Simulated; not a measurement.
**Cs2S (Pnma): H_i (bond centre, by S), q = +1**

How does the lattice of Cs2S (Pnma) respond to H_i (bond centre, by S) at charge +1, and which states lie at the filling edge? The model is a cell of 48 host atoms with 1 H put in.

Calculated with an electronic-structure code; plane-wave PAW DFT, LDA; relaxation and single points of a defect supercell at fixed charge in a uniform background.

## Step 1: Set-up

The cell holds 49 atoms: 32 Cs, 16 S and 1 H. Its edges and angles: a = 14.036 Å, b = 14.036 Å, c = 14.036 Å, α = 108.1°, β = 136.6°, γ = 87.9°. It derives from Cs2S (space group Pnma). Nearest the centre at fractional (0.257, 0.485, 0.478): H49 at 0.00 Å, S38 at 1.29 Å, Cs21 at 2.00 Å, Cs1 at 3.29 Å, Cs3 at 3.29 Å, Cs10 at 3.51 Å, Cs12 at 3.51 Å, Cs30 at 3.99 Å. The cell carries charge +1.

Known beforehand: the electronic dielectric constant, (4.33, 4.30, 4.49), and the static one, (10.42, 9.76, 9.45), computed on the host (DFPT, PBEsol, on the LDA cell), and a cell off the functional's own equilibrium shifts the ionic part.

The cell's shortest repeat is 10.4 Å.

## Step 2: Geometry, LDA

Random displacements of about 0.05 Å break the site symmetry at the start, so that the relaxation can reach a distorted minimum if there is one. Forces are taken at the zone centre alone. The cell holds 1 electron fewer than the neutral one, with a uniform background that keeps it neutral on the whole.

qp1.relax_smeared/input.yaml reads:

```yaml
crystal:
  lattice:
    - [-8.24282101, 5.18628887, 10.1080325]
    - [8.24282101, -5.18628887, 10.1080325]
    - [8.24282101, 5.18628887, -10.1080325]
  atoms:
    - { symbol: Cs, position: [0.03741268, 0.39768655, 0.11027387] }
    - { symbol: Cs, position: [0.03741268, 0.89768655, 0.61027387] }
    - { symbol: Cs, position: [0.53741268, 0.39768655, 0.61027387] }
    - { symbol: Cs, position: [0.53741268, 0.89768655, 0.11027387] }
    - { symbol: Cs, position: [0.46258732, 0.10231345, 0.88972613] }
    - { symbol: Cs, position: [0.46258732, 0.60231345, 0.38972613] }
    - { symbol: Cs, position: [0.96258732, 0.10231345, 0.38972613] }
    - { symbol: Cs, position: [0.96258732, 0.60231345, 0.88972613] }
    - { symbol: Cs, position: [0.46258732, 0.07286119, 0.36027387] }
    - { symbol: Cs, position: [0.46258732, 0.57286119, 0.86027387] }
    - { symbol: Cs, position: [0.96258732, 0.07286119, 0.86027387] }
    - { symbol: Cs, position: [0.96258732, 0.57286119, 0.36027387] }
    - { symbol: Cs, position: [0.03741268, 0.42713881, 0.63972613] }
    - { symbol: Cs, position: [0.03741268, 0.92713881, 0.13972613] }
    - { symbol: Cs, position: [0.53741268, 0.42713881, 0.13972613] }
    - { symbol: Cs, position: [0.53741268, 0.92713881, 0.63972613] }
    - { symbol: Cs, position: [0.33883945, 0.14064718, 0.55180772] }
    - { symbol: Cs, position: [0.33883945, 0.64064718, 0.05180772] }
    - { symbol: Cs, position: [0.83883945, 0.14064718, 0.05180772] }
    - { symbol: Cs, position: [0.83883945, 0.64064718, 0.55180772] }
    - { symbol: Cs, position: [0.16116055, 0.35935282, 0.44819228] }
    - { symbol: Cs, position: [0.16116055, 0.85935282, 0.94819228] }
    - { symbol: Cs, position: [0.66116055, 0.35935282, 0.94819228] }
    - { symbol: Cs, position: [0.66116055, 0.85935282, 0.44819228] }
    - { symbol: Cs, position: [0.16116055, 0.21296827, 0.80180772] }
    - { symbol: Cs, position: [0.16116055, 0.71296827, 0.30180772] }
    - { symbol: Cs, position: [0.66116055, 0.21296827, 0.30180772] }
    - { symbol: Cs, position: [0.66116055, 0.71296827, 0.80180772] }
    - { symbol: Cs, position: [0.33883945, 0.28703173, 0.19819228] }
    - { symbol: Cs, position: [0.33883945, 0.78703173, 0.69819228] }
    - { symbol: Cs, position: [0.83883945, 0.28703173, 0.69819228] }
    - { symbol: Cs, position: [0.83883945, 0.78703173, 0.19819228] }
    - { symbol: S, position: [0.18119602, 0.43514067, 0.00394465] }
    - { symbol: S, position: [0.18119602, 0.93514067, 0.50394465] }
    - { symbol: S, position: [0.68119602, 0.43514067, 0.50394465] }
    - { symbol: S, position: [0.68119602, 0.93514067, 0.00394465] }
    - { symbol: S, position: [0.31880398, 0.06485933, 0.99605535] }
    - { symbol: S, position: [0.31880398, 0.56485933, 0.49605535] }
    - { symbol: S, position: [0.81880398, 0.06485933, 0.49605535] }
    - { symbol: S, position: [0.81880398, 0.56485933, 0.99605535] }
    - { symbol: S, position: [0.31880398, 0.32274862, 0.75394465] }
    - { symbol: S, position: [0.31880398, 0.82274862, 0.25394465] }
    - { symbol: S, position: [0.81880398, 0.32274862, 0.25394465] }
    - { symbol: S, position: [0.81880398, 0.82274862, 0.75394465] }
    - { symbol: S, position: [0.18119602, 0.17725138, 0.24605535] }
    - { symbol: S, position: [0.18119602, 0.67725138, 0.74605535] }
    - { symbol: S, position: [0.68119602, 0.17725138, 0.74605535] }
    - { symbol: S, position: [0.68119602, 0.67725138, 0.24605535] }
  supercell: [1, 1, 1]
  defects:
    - { interstitial: { symbol: H, position: [0.256961, 0.48465, 0.477689] } }
total_charge: 1
basis:
  ecutwfc: 340
  xc_grid: 2
hamiltonian:
  xc: lda
kpoints:
  mp_grid: { grid: [1, 1, 1] }
scf:
  occupations: { method: fermi_dirac, width: 0.01 }
  max_iter: 80
output:
  forces: true
  charged_corrections: { epsilon: [4.33, 4.3, 4.49], static_epsilon: [10.42, 9.76, 9.45] }
relax:
  f_tol: 0.01
  max_steps: 80
  random_displacement: { amplitude: 0.05, seed: 7 }
checkpoint:
  write: "../qp1.relax_smeared.run"
  compress: false
  write_wavefunctions: true
  write_every: 100000
```

On the command line:

```bash
dft run input.yaml --threads 4 --pin off --max-ram 7536MiB --backend cpu --events-out ev --progress --plain --runs-dir out
```

Numbers of over 12 decimals in the logs are rounded to 6 here.

Output:

```text
[... repeated set-up lines and file paths are left out, and long positions are rounded to six places ...]
Warning: basis.ecutwfc = 340 eV is below the records' recommended 420 eV, and the density's cutoff is lower with it unless basis.ecutrho_ratio is high enough to keep the records' density cutoff: compare with a run at a higher cutoff
Engine: dft, x86_64-unknown-linux-gnu
Pseudopotentials: kind: paw
Pseudopotential: Cs, paw, valence charge 9, recommended cutoff 420 eV (normal), Cs.paw
Pseudopotential: S, paw, valence charge 6, recommended cutoff 420 eV (normal), S.paw
Pseudopotential: H, paw, valence charge 1, recommended cutoff 420 eV (normal), H.paw
Functional definition: SPW92
  exchange = slater_x
  correlation = pw_c
Crystal: 49 atoms, lattice volume = 1728.459 Å³
Basis set: ecut = 340 eV, 24601 PW (Γ), exchange–correlation on 180×180×180 points (8 copies of the dense FFT grid, shifted against one another)
Bands: 241, of which v1, the nominal top of the filled ones, is band 192 counted from 1 (191 counted from 0)
Symmetry: 1 space group operations
k-points: 1
Non-local potential: Cs, projectors of the file, l = 0: 3, l = 1: 2, l = 2: 2, l = 3: 2
Non-local potential: S, projectors of the file, l = 0: 2, l = 1: 2, l = 2: 2
Non-local potential: H, projectors of the file, l = 0: 2, l = 1: 1
PAW form: soft (Blöchl's): semilocal exchange-correlation on the pseudo side does not see the compensation charge
PAW frozen core: Cs, regenerated for the run's functional, and the local potential with it (the file was generated under x = pbe(κ = 0.804, μ = 0.219515), c = pbe(β = 0.066725))
PAW frozen core: S, regenerated for the run's functional, and the local potential with it (the file was generated under x = pbe(κ = 0.804, μ = 0.219515), c = pbe(β = 0.066725))
PAW one-centre angular grid: Cs, 194 points (default); XC on 64 Gauss nodes
PAW one-centre angular grid: S, 110 points (default); XC on 64 Gauss nodes
PAW one-centre angular grid: H, 110 points (default); XC on 64 Gauss nodes
Initial density: superposition of atomic densities (neutral atoms scaled as one to the charged cell's electrons: chi_scale 0, normalization atom), corrected by the library's trained network
Initial wavefunctions: pseudopotential atomic-orbital guess
Functional: x = slater, c = lda
SCF iter   1: F=—  HF=-190143.686969 eV  |F-HF|=—  |Δ(HF+E_count)|=         —  Δρ=4.44e-3  dr2=4.99e-1  ethr=1.77e-3  ⟨swp⟩=11.0  Hψ=1421  notcnv=0
preconditioner: auto → Resta (q_TF=auto, 2.123 Å⁻¹)  ε∞=3.7  [insulator: Δε(μ)=1.991 eV  Ē_g=9.802 eV  σ=0.010 eV  W_gap=1.00  n_scr=284 (ndim 8)  ℏωp=16.0 eV  f_vac=0.000  D(μ)=0.00/eV (n_scr^D=0)  ε∞_Penn≈3.7]
SCF iter   2: F=—  HF=-190143.545411 eV  |F-HF|=—  |Δ(HF+E_count)|=   1.42e-1  Δρ=2.25e-3  dr2=9.96e-2  ethr=1.30e-4  ⟨swp⟩=2.0  Hψ=475  notcnv=0  defer=44
SCF iter   3: F=—  HF=-190143.514676 eV  |F-HF|=—  |Δ(HF+E_count)|=   3.07e-2  Δρ=4.81e-4  dr2=4.40e-3  ethr=2.59e-5  ⟨swp⟩=3.0  Hψ=393  notcnv=0  defer=44
SCF iter   4: F=—  HF=-190143.514056 eV  |F-HF|=—  |Δ(HF+E_count)|=   6.19e-4  Δρ=1.47e-4  dr2=1.02e-3  ethr=1.15e-6  ⟨swp⟩=2.0  Hψ=361  notcnv=0  defer=44
SCF iter   5: F=—  HF=-190143.514229 eV  |F-HF|=—  |Δ(HF+E_count)|=   1.73e-4  Δρ=4.44e-5  dr2=4.82e-5  ethr=2.67e-7  ⟨swp⟩=2.0  Hψ=392  notcnv=0  defer=44
SCF iter   6: F=—  HF=-190143.514237 eV  |F-HF|=—  |Δ(HF+E_count)|=   7.50e-6  Δρ=1.41e-5  dr2=5.74e-6  ethr=1.26e-8  ⟨swp⟩=2.0  Hψ=389  notcnv=0  defer=44
SCF iter   7: F=-190143.514237 eV  HF=-190143.514237 eV  |F-HF|=2.12e-7  |Δ(HF+E_count)|=   1.21e-8  Δρ=4.14e-6  dr2=5.41e-7  ethr=6.51e-10  ⟨swp⟩=4.0  Hψ=777  notcnv=0
SCF 1 converged in 7 iterations: F = -190143.514237 eV  dr2 = 5.41e-7
  greatest PAW one-centre occupation: 0.930 electrons in one spin orbital (limit 2), on the Cs atom at site 20 (counted from 0), in its partial waves of l = 0
relax step   1: F+E_penalty+E_count = -190143.51423659 eV  Δ(F+E_penalty+E_count) = +0.000e0 eV  max|allowed force component| = 1.708e0 eV/Å  Δτ_max = 0.0000 Å  (7 SCF iters, dr2 threshold 2.50e-6 eV, accepted)
[... the SCF cycles and remarks between the steps are left out from here to the last step ...]
relax step   2: F+E_penalty+E_count = -190143.98365772 eV  Δ(F+E_penalty+E_count) = -4.694e-1 eV  max|allowed force component| = 5.614e-1 eV/Å  Δτ_max = 0.1947 Å  (5 SCF iters, dr2 threshold 1.00e-4 eV, accepted)
relax step   3: F+E_penalty+E_count = -190144.11361101 eV  Δ(F+E_penalty+E_count) = -1.300e-1 eV  max|allowed force component| = 1.655e-1 eV/Å  Δτ_max = 0.0806 Å  (5 SCF iters, dr2 threshold 1.97e-5 eV, accepted)
relax step   4: F+E_penalty+E_count = -190144.15597304 eV  Δ(F+E_penalty+E_count) = -4.236e-2 eV  max|allowed force component| = 2.165e-1 eV/Å  Δτ_max = 0.2000 Å  (6 SCF iters, dr2 threshold 2.38e-6 eV, accepted)
relax step   5: F+E_penalty+E_count = -190144.19539626 eV  Δ(F+E_penalty+E_count) = -3.942e-2 eV  max|allowed force component| = 3.959e-1 eV/Å  Δτ_max = 0.2000 Å  (6 SCF iters, dr2 threshold 4.07e-6 eV, accepted)
relax step   6: F+E_penalty+E_count = -190144.22792009 eV  Δ(F+E_penalty+E_count) = -3.252e-2 eV  max|allowed force component| = 7.692e-1 eV/Å  Δτ_max = 0.1901 Å  (4 SCF iters, dr2 threshold 1.00e-4 eV, accepted)
relax step   7: F+E_penalty+E_count = -190144.27673050 eV  Δ(F+E_penalty+E_count) = -4.881e-2 eV  max|allowed force component| = 5.330e-1 eV/Å  Δτ_max = 0.2000 Å  (4 SCF iters, dr2 threshold 1.00e-4 eV, accepted)
relax step   8: F+E_penalty+E_count = -190144.32513948 eV  Δ(F+E_penalty+E_count) = -4.841e-2 eV  max|allowed force component| = 4.063e-1 eV/Å  Δτ_max = 0.1944 Å  (4 SCF iters, dr2 threshold 1.00e-4 eV, accepted)
relax step   9: F+E_penalty+E_count = -190144.36217083 eV  Δ(F+E_penalty+E_count) = -3.703e-2 eV  max|allowed force component| = 3.618e-1 eV/Å  Δτ_max = 0.2000 Å  (4 SCF iters, dr2 threshold 7.93e-5 eV, accepted)
relax step  10: F+E_penalty+E_count = -190144.39830020 eV  Δ(F+E_penalty+E_count) = -3.613e-2 eV  max|allowed force component| = 4.813e-1 eV/Å  Δτ_max = 0.1949 Å  (4 SCF iters, dr2 threshold 7.61e-5 eV, accepted)
relax step  11: F+E_penalty+E_count = -190144.41409478 eV  Δ(F+E_penalty+E_count) = -1.579e-2 eV  max|allowed force component| = 2.412e-1 eV/Å  Δτ_max = 0.0893 Å  (4 SCF iters, dr2 threshold 1.00e-4 eV, accepted)
relax step  12: F+E_penalty+E_count = -190144.42191591 eV  Δ(F+E_penalty+E_count) = -7.821e-3 eV  max|allowed force component| = 4.203e-2 eV/Å  Δτ_max = 0.1638 Å  (5 SCF iters, dr2 threshold 1.46e-5 eV, accepted)
relax step  13: F+E_penalty+E_count = -190144.41186074 eV  Δ(F+E_penalty+E_count) = +1.006e-2 eV  max|allowed force component| = 7.591e-2 eV/Å  Δτ_max = 0.0474 Å  (7 SCF iters, dr2 threshold 1.10e-7 eV, rejected (line search))
relax step  14: F+E_penalty+E_count = -190144.42506648 eV  Δ(F+E_penalty+E_count) = -3.151e-3 eV  max|allowed force component| = 1.543e-2 eV/Å  Δτ_max = 0.0230 Å  (6 SCF iters, accepted)
SCF iter   1: F=—  HF=-190144.424937 eV  |F-HF|=—  |Δ(HF+E_count)|=         —  Δρ=1.63e-4  dr2=3.24e-4  ethr=7.95e-7  ⟨swp⟩=6.0  Hψ=759  notcnv=0  defer=45
SCF iter   2: F=—  HF=-190144.424864 eV  |F-HF|=—  |Δ(HF+E_count)|=   7.29e-5  Δρ=8.24e-5  dr2=6.77e-5  ethr=8.44e-8  ⟨swp⟩=2.0  Hψ=393  notcnv=0  defer=45
SCF iter   3: F=—  HF=-190144.425209 eV  |F-HF|=—  |Δ(HF+E_count)|=   3.45e-4  Δρ=1.24e-5  dr2=3.22e-6  ethr=1.76e-8  ⟨swp⟩=2.0  Hψ=325  notcnv=0  defer=45
SCF iter   4: F=—  HF=-190144.425208 eV  |F-HF|=—  |Δ(HF+E_count)|=   4.01e-7  Δρ=3.55e-6  dr2=4.00e-7  ethr=8.39e-10  ⟨swp⟩=2.0  Hψ=356  notcnv=0  defer=45
SCF iter   5: F=-190144.425208 eV  HF=-190144.425208 eV  |F-HF|=1.12e-8  |Δ(HF+E_count)|=   4.37e-8  Δρ=1.12e-6  dr2=3.61e-8  ethr=2.60e-11  ⟨swp⟩=4.0  Hψ=819  notcnv=0
SCF 15 converged in 5 iterations: F = -190144.425208 eV  dr2 = 3.61e-8
relax step  15: F+E_penalty+E_count = -190144.42520806 eV  Δ(F+E_penalty+E_count) = -1.416e-4 eV  max|allowed force component| = 4.007e-3 eV/Å  Δτ_max = 0.0091 Å  (5 SCF iters, accepted)
NSCF: frozen V_eff on 1 k-points
the band table was solved once a step of the walk had ended and its energy, with any forces and stress, was formed, with the checks that follow a solve (1097 applications of the Hamiltonian). They found nothing against the state; [...]
SCF converged after 5 iterations
Free energy (F): -190144.425208 eV
Harris-Foulkes:  -190144.425208 eV  (|F-HF|=1.12e-8)
Internal energy: -190144.425208 eV  (E = F + TS)
E sigma→0 (E₀):  -190144.425208 eV
Fermi energy:    6.819014 eV
--- Per-component energies (eV) ---
  E_band       = -1087.205828
  E_kinetic    = 6329.112661
  E_local      = -8017.653216  (includes V_loc(G=0)·N_el)
  E_nonlocal   = 1515.670007
  E_hartree    = 2713.818233
  E_xc         = -7112.561272
  E_vxc        = -5511.953055  (∫ρ·V_xc dr)
  E_paw        = -165994.523433  (= ΣΔE_a)
  E_vpaw       = -830.016437  (= ΣTr[D̂ρ^β])
  E_aug_tail   = -0.001885  (compensation charges beyond the density's cutoff)
  E_ewald      = -19589.395262
  E_core_change = 11.108961  (= ΣΔE_core)
  E_smearing   = -0.000000  (= −TS)
  E_closure    = 0.000000  (closes the sum)
  E_deformation_potential = 13.676452  (in the stress; not in F)
  Σ components = -190144.425208   (vs F -190144.425208, Δ=0.00e0)
--- Forces (eV/Å), atoms counted from 1 ---
  atom   1  Cs    -0.00036662    -0.00083464     0.00080625
  atom   2  Cs     0.00015652     0.00026661    -0.00002517
  atom   3  Cs     0.00034633    -0.00130206     0.00089481
  [... 6 atoms left out ...]
  atom  10  Cs    -0.00027384    -0.00170467     0.00004432
  [... 1 atom left out ...]
  atom  12  Cs     0.00006645     0.00069308    -0.00011658
  [... 8 atoms left out ...]
  atom  21  Cs    -0.00069361     0.00025813     0.00006456
  [... 4 atoms left out ...]
  atom  26  Cs    -0.00032469    -0.00033975    -0.00095908
  [... 3 atoms left out ...]
  atom  30  Cs     0.00010725     0.00004257    -0.00175375
  [... 7 atoms left out ...]
  atom  38  S      0.00049603     0.00067214    -0.00400666
  [... 6 atoms left out ...]
  atom  45  S      0.00163818    -0.00023084    -0.00287702
  [... 3 atoms left out ...]
  atom  49  H      0.00203298    -0.00021436     0.00310210
  max |Σ_I F_I| component: 1.65e-5 eV/Å
--- Charged-cell corrections in eV (Makov–Payne, q = +1.000 e, ε = [10.420, 9.760, 9.450]) ---
  F (periodic)     = -190144.425208  (uncorrected; the corrections below are reported, never added to it)
  E_corr1          = +0.170875  (monopole, q²α_M/2ε̄L, of the cell on which ε is isotropic)
  F Makov-Payne    = -190144.254333  (F + E_corr1; no measured alignment; for a localised charge, not one spread in a band: unchecked)
  no potential alignment in this run, which stands beside a crystal: run the host's input off dft write-host-input, and read the two finished runs by dft place-levels (neither reads a slab, a wire or a sheet, whose cell leaves a vacuum)
--- Band table (eV) ---
  k-point 0: bands = ["-15.8112", "-15.7465", "-15.6959", "-15.6807", [... 233 left out ...] "10.1681", "10.2021", "10.2286", "10.2313"]
--- Relaxed structure (15 steps of the walk, 14 accepted, 0 SCFs on fresh bases) ---
  F+E_penalty+E_count = -190144.42520806 eV   max|allowed force component| = 4.007e-3 eV/Å
  atoms:
    - { symbol: Cs, position: [0.011374, 0.389135, 0.083094] }
    - { symbol: Cs, position: [0.038801, 0.900438, 0.613256] }
    - { symbol: Cs, position: [0.554865, 0.389094, 0.626547] }
    [... 6 atoms left out ...]
    - { symbol: Cs, position: [0.468466, 0.572449, 0.875150] }
    [... 1 atom left out ...]
    - { symbol: Cs, position: [0.946100, 0.572397, 0.352800] }
    [... 8 atoms left out ...]
    - { symbol: Cs, position: [0.152237, 0.362371, 0.458859] }
    [... 4 atoms left out ...]
    - { symbol: Cs, position: [0.157995, 0.715503, 0.296738] }
    [... 3 atoms left out ...]
    - { symbol: Cs, position: [0.338228, 0.781702, 0.692211] }
    [... 7 atoms left out ...]
    - { symbol: S, position: [0.315763, 0.556800, 0.489555] }
    [... 6 atoms left out ...]
    - { symbol: S, position: [0.185349, 0.198288, 0.261629] }
    [... 3 atoms left out ...]
    - { symbol: H, position: [0.295220, 0.457205, 0.410857] }
```

The job ended after 56 s (4 threads of Intel Xeon Platinum 8488C (Sapphire Rapids), shared host; peak memory 1.4 GiB).

Step by step:

```
step  energy less that of the first step (eV)  largest force component (eV/Å)
   1                                   0.0000                          1.7081
   2                                  -0.4694                          0.5614
   3                                  -0.5994                          0.1655
   4                                  -0.6417                          0.2165
   5                                  -0.6812                          0.3959
   6                                  -0.7137                          0.7692
   7                                  -0.7625                          0.5330
   8                                  -0.8109                          0.4063
   9                                  -0.8479                          0.3618
  10                                  -0.8841                          0.4813
  11                                  -0.8999                          0.2412
  12                                  -0.9077                          0.0420
  13                                  -0.8976                          0.0759
  14                                  -0.9108                          0.0154
  15                                  -0.9110                          0.0040
```

Relaxation step 13 was tried and not accepted.

The atoms that moved most (Å, from the sites as typed, ahead of the random displacement, the mean shift of all atoms taken out):

```
atom      dx      dy      dz  length
 H49  -1.097   0.001   0.788   1.350
 S45   0.264   0.000   0.100   0.282
 Cs3  -0.085   0.226  -0.072   0.252
 Cs1  -0.084  -0.225  -0.072   0.251
Cs21   0.182   0.000  -0.165   0.246
Cs10   0.067   0.117  -0.092   0.163
Cs12   0.066  -0.115  -0.093   0.162
 Cs6  -0.047  -0.001   0.133   0.141
```

The largest force component ends at 0.0040 eV/Å, within the tolerance of 0.01 eV/Å. The energy fell by 0.91 eV, counted from the randomly displaced start.

Neighbours of H49 at the end:

```
atom  distance (Å)
 S38         1.366
 Cs3         2.976
 Cs1         2.976
Cs21         2.996
 S45         3.312
 Cs6         3.525
Cs29         3.577
Cs28         4.243
Cs26         4.245
```

(Part 1 of 2 ends here.)

[Logs are printed without paths, hosts, clocks, repeated set-up lines and the standing remarks that a program may print on its own settings, such as how far it seeks lower states.]

[Hosts, paths, dates, database ids (printed as entryN), source tags and the programs' standing remarks are cut or masked in the printed files.]

[A defect's name tells the site on which it was built; relaxed atoms can leave that site.]

[For some hosts the program warned that the k-mesh of the response run may be too coarse for force constants and the static dielectric constant; such warnings are not shown here.]
